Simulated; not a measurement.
# BeSe (F-43m): phonons against volume

Aim: how the vibrations of BeSe shift with volume, and the expansion that follows.

What experiment has found for this phase:
- bulk modulus 92 GPa near room temperature (given in “High-Throughput Prediction of Finite-Temperature Properties using the Quasi-Harmonic Approximation”, 2016, arXiv:1603.06924)

Method: DFT PBE, scalar-relativistic, plane waves, PAW.

Report form: the programs' logs are mostly left out.

The database entry behind the starting cell differs from later determinations by our own check (about 1.3 % short), so it need not match the best structure at ambient conditions.

## 1. The starting structure

The structure is cubic, space group F-43m (No. 216). Conventional cell: a = 5.070 Å, b = 5.070 Å, c = 5.070 Å, α = 90.00°, β = 90.00°, γ = 90.00°. Nearest to Be lie 4 Se at 2.20 Å. Nearest to Se lie 4 Be at 2.20 Å. Farther neighbours and most contacts between anions are not listed.

## 2. A first coarse run

A cheap single point shows whether the cell is a metal or an insulator and how far it is from rest; that sets the k-mesh and the occupations of what follows.

The input, input.yaml:

```yaml
crystal:
  lattice:
    - [0.0, 2.535, 2.535]
    - [2.535, 0.0, 2.535]
    - [2.535, 2.535, 0.0]
  atoms:
    - { symbol: Be, position: [0.0, 0.0, 0.0] }
    - { symbol: Se, position: [0.25, 0.25, 0.25] }
kpoints:
  mp_grid: { grid: [6, 6, 6] }
hamiltonian:
  xc: pbe
scf:
  occupations: { method: gaussian, width: 0.1 }
output:
  forces: true
  stress: true
  eigenvalues: true
```

On the command line:

```bash
dft run input.yaml --threads 2 --pin off --max-ram 5120MiB --backend cpu --events-out ev --progress --plain --runs-dir out
```

The job ended after 0.81 s (2 threads of Arm Neoverse V2, shared host; peak memory 0.26 GiB; 0.85 s of CPU time).

A gap read on the k-mesh alone can miss the band edges.

Numbers from this step:

* pressure: 5.407 GPa
* gap on the k-mesh: 2.534 eV
* volume per atom: 16.29 Å³

The start is under 5.4 GPa at this level and looks like an insulator or semiconductor on this mesh.

## 3. Relaxation

The vibrations must be taken about the equilibrium of this functional, not about the starting cell, so the structure is relaxed.

input.yaml, the sections that differ from step 2:

```yaml
kpoints:
  mp_grid: { grid: [8, 8, 8] }
scf:
  occupations: { method: gaussian, width: 0.02 }
relax:
  adjacent_minimum: "off"
  f_tol: 0.005
  max_steps: 80
  cell: { stress_tol: 0.05 }
# crystal, hamiltonian, output: as in step 2
```

It took 5.6 s on 2 threads; peak memory 0.29 GiB; 7.4 s of CPU time.

The steps of the relaxation:

```csv
step,energy less that of the first step (eV),largest force component (eV/Å),pressure (GPa),volume (Å³)
1,0.0000,0.0000,5.36,32.58
2,-0.0317,0.0000,1.18,34.18
3,-0.0335,0.0000,0.10,34.66
4,-0.0336,0.0000,0.00,34.70
5*,-0.0338,0.0000,0.01,34.70
```

Relaxation steps marked * repeat the geometry before them on a plane-wave basis chosen anew for their cell, so energy and pressure can jump there.

Forces are held to the 24 operations that the run works with; a distortion that breaks them can't arise in this run.

```csv
"conventional cell, symmetrised",before,after,change
a (Å),5.070,5.178,+2.1 %
b (Å),5.070,5.178,+2.1 %
c (Å),5.070,5.178,+2.1 %
volume (Å³/atom),16.29,17.35,+6.5 %
```

The relaxed structure:

```cif
data_structure
_symmetry_space_group_name_H-M 'P 1'
_symmetry_Int_Tables_number 1
_cell_length_a 3.6612
_cell_length_b 3.6612
_cell_length_c 3.6612
_cell_angle_alpha 60.000
_cell_angle_beta 60.000
_cell_angle_gamma 60.000
_cell_volume 34.70
loop_
_atom_site_label
_atom_site_type_symbol
_atom_site_fract_x
_atom_site_fract_y
_atom_site_fract_z
_atom_site_occupancy
Be1 Be 0.00000 0.00000 0.00000 1
Se2 Se 0.25000 0.25000 0.25000 1
```

This step gave:

```yaml
pressure: 0.007212 GPa
gap_on_the_k_mesh: 2.674 eV
volume_per_atom: 17.35 Å³
```

The relaxation ends with a pressure of 0.01 GPa.

## 4. Relaxing to small residual forces and stress

The thresholds are tightened for a last relaxation ahead of the phonons, and where mesh or smearing change with them the cell follows.

input.yaml, the sections that differ from step 3:

```yaml
crystal:
  lattice:
    - [0.0, 2.5888345889, 2.5888345889]
    - [2.5888345889, 0.0, 2.5888345889]
    - [2.5888345889, 2.5888345889, 0.0]
  atoms:
    - { symbol: Be, position: [0.0, 0.0, 0.0] }
    - { symbol: Se, position: [0.25, 0.25, 0.25] }
scf:
  occupations: { method: fixed }
relax:
  adjacent_minimum: "off"
  f_tol: 0.001
  max_steps: 60
  cell: { stress_tol: 0.01 }
# kpoints, hamiltonian, output: as in step 3
```

Run time: 2.4 s. Hardware: 2 threads; peak memory 0.29 GiB.

Little changed from the start: no atom moved by 0.005 Å and no cell edge by 0.1 %.

This step gave:

| Item | Value |
| --- | --- |
| pressure | 0.007214 GPa |

The residual pressure is 0.0072 GPa, small enough for phonons.

## 5. Phonons, V/V0 1

The same q-mesh and k-mesh are kept at every volume, so that much of their error can cancel in the differences.

input.yaml, the sections that differ from step 4:

```yaml
output:
  eigenvalues: true
phonons:
  method: dfpt
  dielectric: true
  rigid_motions: translations
  qmesh: [4, 4, 4]
  temperatures: { t_max: 1000, t_step: 50 }
  qpath:
    path:
      - [[0.0, 0.0, 0.0], [-0.5, -0.5, 0.0], [-0.375, -0.375, 0.25]]
      - [[-0.375, 0.0, 0.375], [0.0, 0.0, 0.0], [0.0, 0.0, 0.5], [-0.5, -0.25, 0.25], [-0.5, -0.5, 0.0]]
    npoints: 10
# crystal, kpoints, hamiltonian, scf: as in step 4
# relax: removed
```

It took 2.4 min on 2 threads; peak memory 0.81 GiB.

This step gave:

```
Γ frequencies                            : 0, 0, 0, 491.6, 491.6, 491.6 cm⁻¹ (negative: imaginary)
lowest frequency on the path             : 0 cm⁻¹
zero-point energy                        : 0.1189 eV/cell
point group                              : -43m
highest frequency                        : 596.6 cm⁻¹
Debye temperature from the second moment : 679 K
```

LO-TO term included. The phonon branches at the labelled points (cm⁻¹):

```
    point  branch 1  branch 2  branch 3  branch 4  branch 5  branch 6
        Γ         0         0         0       492       492       560
  halfway       107       107       157       461       461       575
        X       141       141       217       442       442       597
  halfway       140       154       212       444       444       581
        U       135       177       201       449       451       550
jump to K       135       177       201       449       451       550
  halfway        91       125       162       477       481       539
        Γ         0         0         0       492       492       560
  halfway        78        78       155       480       480       556
        L       101       101       216       476       476       552
  halfway       126       152       206       456       477       528
        W       162       174       192       443       478       519
  halfway       152       153       208       442       451       566
        X       141       141       217       442       442       597
```

The phonon density of states has structure finer than the step of the table below, so its rows give means over 25 cm⁻¹, whole bins alone (the curve runs from 2.5 to 598 cm⁻¹). Peaks (cm⁻¹: height): 137.5: 0.0338, 197.5: 0.0413, 477.5: 0.0883, 532.5: 0.0227.

Tetrahedra on 24 24 24, mean over bins of 5 cm⁻¹. Phonon density of states against wavenumber; means over each step:

wavenumber (cm⁻¹), phonon density of states (1/cm⁻¹/cell) and a bar:
```
       25     0.0005 
       50     0.0019 #
       75     0.0053 ###
      100     0.0166 ###########
      125     0.0275 ##################
      150     0.0251 ################
      175     0.0154 ##########
      200     0.0263 #################
      225     0.0014 #
      250     0.0000 
      275     0.0000 
      300     0.0000 
      325     0.0000 
      350     0.0000 
      375     0.0000 
      400     0.0000 
      425     0.0000 
      450     0.0329 #####################
      475     0.0462 ##############################
      500     0.0009 #
      525     0.0129 ########
      550     0.0204 #############
      575     0.0061 ####
```

Harmonic. Thermo, by row:

| T (K) | F_vib (meV/atom) | S (J/mol-atom/K) | C_V (J/mol-atom/K) |
| --- | --- | --- | --- |
| 0 | 59.44 | 0 | 0 |
| 50 | 59.24 | 1.49 | 3.794 |
| 100 | 57.34 | 5.953 | 9.224 |
| 150 | 53.08 | 10.45 | 13.09 |
| 200 | 46.56 | 14.66 | 16.15 |
| 250 | 37.95 | 18.51 | 18.37 |
| 300 | 27.44 | 22.01 | 19.93 |
| 350 | 15.2 | 25.17 | 21.03 |
| 400 | 1.4 | 28.03 | 21.82 |
| 450 | -13.81 | 30.64 | 22.41 |
| 500 | -30.31 | 33.02 | 22.85 |
| 550 | -48 | 35.22 | 23.18 |
| 600 | -66.78 | 37.24 | 23.45 |
| 650 | -86.57 | 39.13 | 23.66 |
| 700 | -107.3 | 40.89 | 23.82 |
| 750 | -128.9 | 42.54 | 23.96 |
| 800 | -151.4 | 44.09 | 24.08 |
| 850 | -174.6 | 45.55 | 24.17 |
| 900 | -198.6 | 46.93 | 24.25 |
| 950 | -223.2 | 48.25 | 24.32 |
| 1000 | -248.6 | 49.5 | 24.38 |

The modes has structure finer than the step of the table below, so its rows give means over 20 cm⁻¹, whole bins alone (the curve runs from -10 to 624 cm⁻¹). Peaks (cm⁻¹: height): Be 476.5: 0.0574, 536.3: 0.0216; Se 137.6: 0.0296, 197.4: 0.0334, 476.5: 0.00466.

Phonopy on the run's constants, 19x19x19 mesh, Gaussian sigma 4.5 cm⁻¹. The modes by wavenumber; means over each step; values in 1/cm⁻¹/cell:

```
wavenumber (cm⁻¹)       Be       Se
                0        0   2.1e-5
               20   2.9e-5   2.6e-4
               40   1.2e-4  0.00108
               60   2.9e-4  0.00269
               80   5.9e-4  0.00588
              100  0.00141   0.0153
              120  0.00198   0.0236
              140  0.00204   0.0273
              160  0.00121   0.0191
              180   6.4e-4   0.0148
              200   3.8e-4   0.0267
              220   3.0e-5  0.00444
              240        0   8.3e-7
              260        0        0
              280        0        0
              300        0        0
              320        0        0
              340        0        0
              360        0        0
              380        0        0
              400        0        0
              420   4.1e-5   3.9e-6
              440   0.0169  0.00140
              460   0.0369  0.00293
              480   0.0375  0.00312
              500  0.00119   1.2e-4
              520  0.00809   1.0e-4
              540   0.0212   4.1e-4
              560   0.0145   5.7e-4
              580  0.00444   8.4e-5
              600   6.0e-4   2.7e-6
```

Born charge (rows field, columns displacement) (e), principal values of the symmetric part by kind of site:

```csv
atom,atoms with these values,low,middle,high,mean
Be1,1,1.57,1.57,1.57,1.57
Se2,1,-1.57,-1.57,-1.57,-1.57
```

In full for Be1:

```
1.57 0.00 0.00
0.00 1.57 0.00
0.00 0.00 1.57
```

ε∞:

```
6.00 0.00 0.00
0.00 6.00 0.00
0.00 0.00 6.00
```

No LO-TO term. The modes at Γ (shares of kinetic energy by element, %):

```csv
mode,frequency (cm⁻¹),symmetry,Be %,Se %
1,0.0,T2,10,90
2,0.0,T2,10,90
3,0.0,T2,10,90
4,491.7,T2,90,10
5,491.7,T2,90,10
6,491.7,T2,90,10
```

Displacements in mode 6 (491.7 cm⁻¹), the largest set to 1:
```
Be1  0.00  1.00  0.50
Se2  0.00 -0.11 -0.06
```

No mode is imaginary beyond numerical noise at the solved wavevectors.

## 6. A cell at another volume, V/V0 1.015

Symmetry fixes every atom, so a single point at the scaled cell gives the energy and pressure of this member.

The cell differs from the one that the last finished run ended in (a 3.661 → 3.679 Å, b 3.661 → 3.679 Å, c 3.661 → 3.679 Å).

input.yaml, the sections that differ from step 5:

```yaml
crystal:
  lattice:
    - [0.0, 2.601714575, 2.601714575]
    - [2.601714575, 0.0, 2.601714575]
    - [2.601714575, 2.601714575, 0.0]
  atoms:
    - { symbol: Be, position: [0.0, 0.0, 0.0] }
    - { symbol: Se, position: [0.25, 0.25, 0.25] }
output:
  forces: true
  stress: true
  eigenvalues: true
# kpoints, hamiltonian, scf: as in step 5
# phonons: removed
```

Run time: 1.1 s. Hardware: 2 threads; peak memory 0.27 GiB; 1.6 s of CPU time.

Numbers from this step:

* pressure: -1.080 GPa
* gap on the k-mesh: 2.705 eV
* volume per atom: 17.61 Å³

At this level the gap is 2.70 eV on the k-mesh of the self-consistent run, which can miss the band edges.

## 7. Phonons, V/V0 1.015

Phonons at this volume give one point of F(V, T); meshes stay fixed along the series.

input.yaml, the sections that differ from step 6:

```yaml
output:
  eigenvalues: true
phonons:
  method: dfpt
  dielectric: true
  rigid_motions: translations
  qmesh: [4, 4, 4]
  temperatures: { t_max: 1000, t_step: 50 }
  qpath:
    path:
      - [[0.0, 0.0, 0.0], [-0.5, -0.5, 0.0], [-0.375, -0.375, 0.25]]
      - [[-0.375, 0.0, 0.375], [0.0, 0.0, 0.0], [0.0, 0.0, 0.5], [-0.5, -0.25, 0.25], [-0.5, -0.5, 0.0]]
    npoints: 10
# crystal, kpoints, hamiltonian, scf: as in step 6
```

The job ended after 2.4 min (2 threads; peak memory 0.81 GiB; 4.2 min of CPU time).

LO-TO term included. Phonon branches along the path, in cm⁻¹:

| point | branch 1 | branch 2 | branch 3 | branch 4 | branch 5 | branch 6 |
| --- | --- | --- | --- | --- | --- | --- |
| Γ | 0 | 0 | 0 | 481 | 481 | 552 |
| halfway | 106 | 106 | 154 | 450 | 450 | 567 |
| X | 141 | 141 | 213 | 429 | 429 | 588 |
| halfway | 140 | 154 | 209 | 431 | 432 | 573 |
| U | 135 | 176 | 198 | 437 | 439 | 542 |
| jump to K | 135 | 176 | 198 | 437 | 439 | 542 |
| halfway | 91 | 124 | 160 | 466 | 470 | 531 |
| Γ | 0 | 0 | 0 | 481 | 481 | 552 |
| halfway | 77 | 77 | 153 | 469 | 469 | 547 |
| L | 101 | 101 | 213 | 465 | 465 | 543 |
| halfway | 126 | 150 | 203 | 444 | 466 | 519 |
| W | 162 | 173 | 189 | 431 | 466 | 511 |
| halfway | 151 | 153 | 205 | 430 | 439 | 558 |
| X | 141 | 141 | 213 | 429 | 429 | 588 |

No mode is imaginary beyond numerical noise at the solved wavevectors. The highest zone-centre mode (no LO–TO term) moved by -2.1 % for a volume change of +1.5 %.

## 8. A cell at another volume, V/V0 0.985

The cell differs from the one that the last finished run ended in (a 3.679 → 3.643 Å, b 3.679 → 3.643 Å, c 3.679 → 3.643 Å).

input.yaml, the sections that differ from step 7:

```yaml
crystal:
  lattice:
    - [0.0, 2.5758251503, 2.5758251503]
    - [2.5758251503, 0.0, 2.5758251503]
    - [2.5758251503, 2.5758251503, 0.0]
  atoms:
    - { symbol: Be, position: [0.0, 0.0, 0.0] }
    - { symbol: Se, position: [0.25, 0.25, 0.25] }
output:
  forces: true
  stress: true
  eigenvalues: true
  write_density: true
  write_potential: true
  elf: true
  volumetric_format: npy
# kpoints, hamiltonian, scf: as in step 7
# phonons: removed
```

Run time: 1.4 s. Hardware: 2 threads; peak memory 0.28 GiB.

The run ends at a pressure of 1.18 GPa.

## 9. Lattice dynamics at this volume, V/V0 0.985

input.yaml, the sections that differ from step 8:

```yaml
output:
  eigenvalues: true
phonons:
  method: dfpt
  dielectric: true
  rigid_motions: translations
  qmesh: [4, 4, 4]
  temperatures: { t_max: 1000, t_step: 50 }
  qpath:
    path:
      - [[0.0, 0.0, 0.0], [-0.5, -0.5, 0.0], [-0.375, -0.375, 0.25]]
      - [[-0.375, 0.0, 0.375], [0.0, 0.0, 0.0], [0.0, 0.0, 0.5], [-0.5, -0.25, 0.25], [-0.5, -0.5, 0.0]]
    npoints: 10
# crystal, kpoints, hamiltonian, scf: as in step 8
```

Elapsed: 2.2 min, on 2 threads; peak memory 0.79 GiB.

LO-TO term included. Phonon branches along the path, in cm⁻¹:

```csv
point,branch 1,branch 2,branch 3,branch 4,branch 5,branch 6
Γ,0,0,0,502,502,568
halfway,107,107,160,472,472,584
X,140,140,220,454,454,606
halfway,139,154,216,456,457,590
U,135,178,204,462,463,559
jump to K,135,178,204,462,463,559
halfway,91,126,164,488,492,548
Γ,0,0,0,502,502,568
halfway,78,78,158,491,491,565
L,100,100,220,488,488,562
halfway,126,153,208,469,489,537
W,163,174,195,456,490,528
halfway,152,154,212,455,464,576
X,140,140,220,454,454,606
```

No mode is imaginary beyond numerical noise at the solved wavevectors. The highest zone-centre mode (no LO–TO term) moved by +2.1 % for a volume change of -1.5 %.

## 10. A cell at another volume, V/V0 1.03

The cell differs from the one that the last finished run ended in (a 3.643 → 3.697 Å, b 3.643 → 3.697 Å, c 3.643 → 3.697 Å).

input.yaml, the sections that differ from step 9:

```yaml
crystal:
  lattice:
    - [0.0, 2.6144682816, 2.6144682816]
    - [2.6144682816, 0.0, 2.6144682816]
    - [2.6144682816, 2.6144682816, 0.0]
  atoms:
    - { symbol: Be, position: [0.0, 0.0, 0.0] }
    - { symbol: Se, position: [0.25, 0.25, 0.25] }
output:
  forces: true
  stress: true
  eigenvalues: true
# kpoints, hamiltonian, scf: as in step 9
# phonons: removed
```

Elapsed: 1 s, on 2 threads; peak memory 0.28 GiB; 1.6 s of CPU time.

The run ends at a pressure of -2.09 GPa.

## 11. Phonons, V/V0 1.03

input.yaml, the sections that differ from step 10:

```yaml
output:
  eigenvalues: true
phonons:
  method: dfpt
  dielectric: true
  rigid_motions: translations
  qmesh: [4, 4, 4]
  temperatures: { t_max: 1000, t_step: 50 }
  qpath:
    path:
      - [[0.0, 0.0, 0.0], [-0.5, -0.5, 0.0], [-0.375, -0.375, 0.25]]
      - [[-0.375, 0.0, 0.375], [0.0, 0.0, 0.0], [0.0, 0.0, 0.5], [-0.5, -0.25, 0.25], [-0.5, -0.5, 0.0]]
    npoints: 10
# crystal, kpoints, hamiltonian, scf: as in step 10
```

Elapsed: 2.3 min, on 2 threads; peak memory 0.82 GiB.

LO-TO term included. Phonon branches along the path, in cm⁻¹:

```csv
point,branch 1,branch 2,branch 3,branch 4,branch 5,branch 6
Γ,0,0,0,471,471,544
halfway,106,106,152,438,438,559
X,141,141,210,417,417,580
halfway,140,153,206,419,420,564
U,135,175,195,425,427,533
jump to K,135,175,195,425,427,533
halfway,90,122,157,455,459,522
Γ,0,0,0,471,471,544
halfway,77,77,150,459,459,539
L,101,101,210,454,454,534
halfway,126,149,200,433,454,511
W,161,172,186,418,454,502
halfway,151,153,202,418,427,549
X,141,141,210,417,417,580
```

No mode is imaginary beyond numerical noise at the solved wavevectors. The highest zone-centre mode (no LO–TO term) moved by -4.1 % for a volume change of +3.0 %.

## 12. A cell at another volume, V/V0 0.97

The cell differs from the one that the last finished run ended in (a 3.697 → 3.624 Å, b 3.697 → 3.624 Å, c 3.697 → 3.624 Å).

input.yaml, the sections that differ from step 11:

```yaml
crystal:
  lattice:
    - [0.0, 2.5626829566, 2.5626829566]
    - [2.5626829566, 0.0, 2.5626829566]
    - [2.5626829566, 2.5626829566, 0.0]
  atoms:
    - { symbol: Be, position: [0.0, 0.0, 0.0] }
    - { symbol: Se, position: [0.25, 0.25, 0.25] }
output:
  forces: true
  stress: true
  eigenvalues: true
# kpoints, hamiltonian, scf: as in step 11
# phonons: removed
```

Elapsed: 1.1 s, on 2 threads; peak memory 0.28 GiB.

The run ends at a pressure of 2.44 GPa.

## 13. Phonons, V/V0 0.97

input.yaml, the sections that differ from step 12:

```yaml
output:
  eigenvalues: true
phonons:
  method: dfpt
  dielectric: true
  rigid_motions: translations
  qmesh: [4, 4, 4]
  temperatures: { t_max: 1000, t_step: 50 }
  qpath:
    path:
      - [[0.0, 0.0, 0.0], [-0.5, -0.5, 0.0], [-0.375, -0.375, 0.25]]
      - [[-0.375, 0.0, 0.375], [0.0, 0.0, 0.0], [0.0, 0.0, 0.5], [-0.5, -0.25, 0.25], [-0.5, -0.5, 0.0]]
    npoints: 10
# crystal, kpoints, hamiltonian, scf: as in step 12
```

The job ended after 2.1 min (2 threads; peak memory 0.79 GiB).

LO-TO term included. The phonon branches at the labelled points (cm⁻¹):

| point | branch 1 | branch 2 | branch 3 | branch 4 | branch 5 | branch 6 |
| --- | --- | --- | --- | --- | --- | --- |
| Γ | 0 | 0 | 0 | 513 | 513 | 577 |
| halfway | 108 | 108 | 162 | 484 | 484 | 593 |
| X | 140 | 140 | 224 | 467 | 467 | 615 |
| halfway | 139 | 154 | 220 | 469 | 470 | 600 |
| U | 135 | 179 | 208 | 475 | 476 | 569 |
| jump to K | 135 | 179 | 208 | 475 | 476 | 569 |
| halfway | 91 | 127 | 167 | 499 | 504 | 558 |
| Γ | 0 | 0 | 0 | 513 | 513 | 577 |
| halfway | 78 | 78 | 160 | 502 | 502 | 574 |
| L | 100 | 100 | 223 | 500 | 500 | 572 |
| halfway | 126 | 154 | 211 | 481 | 502 | 546 |
| W | 164 | 175 | 199 | 468 | 503 | 537 |
| halfway | 152 | 154 | 215 | 468 | 476 | 585 |
| X | 140 | 140 | 224 | 467 | 467 | 615 |

No mode is imaginary beyond numerical noise at the solved wavevectors. The highest zone-centre mode (no LO–TO term) moved by +4.4 % for a volume change of -3.0 %.

[end of part 1 of 2]

[Logs are printed without paths, hosts, clocks, repeated set-up lines and the standing remarks that a program may print on its own settings, such as how far it seeks lower states.]

[Hosts, paths, dates, database ids (printed as entryN), source tags and the programs' standing remarks are cut or masked in the printed files.]

[A step with changed settings may run another functional than the one named; its input shows which.]

[Of the runs on displaced cells, only some may be shown.]
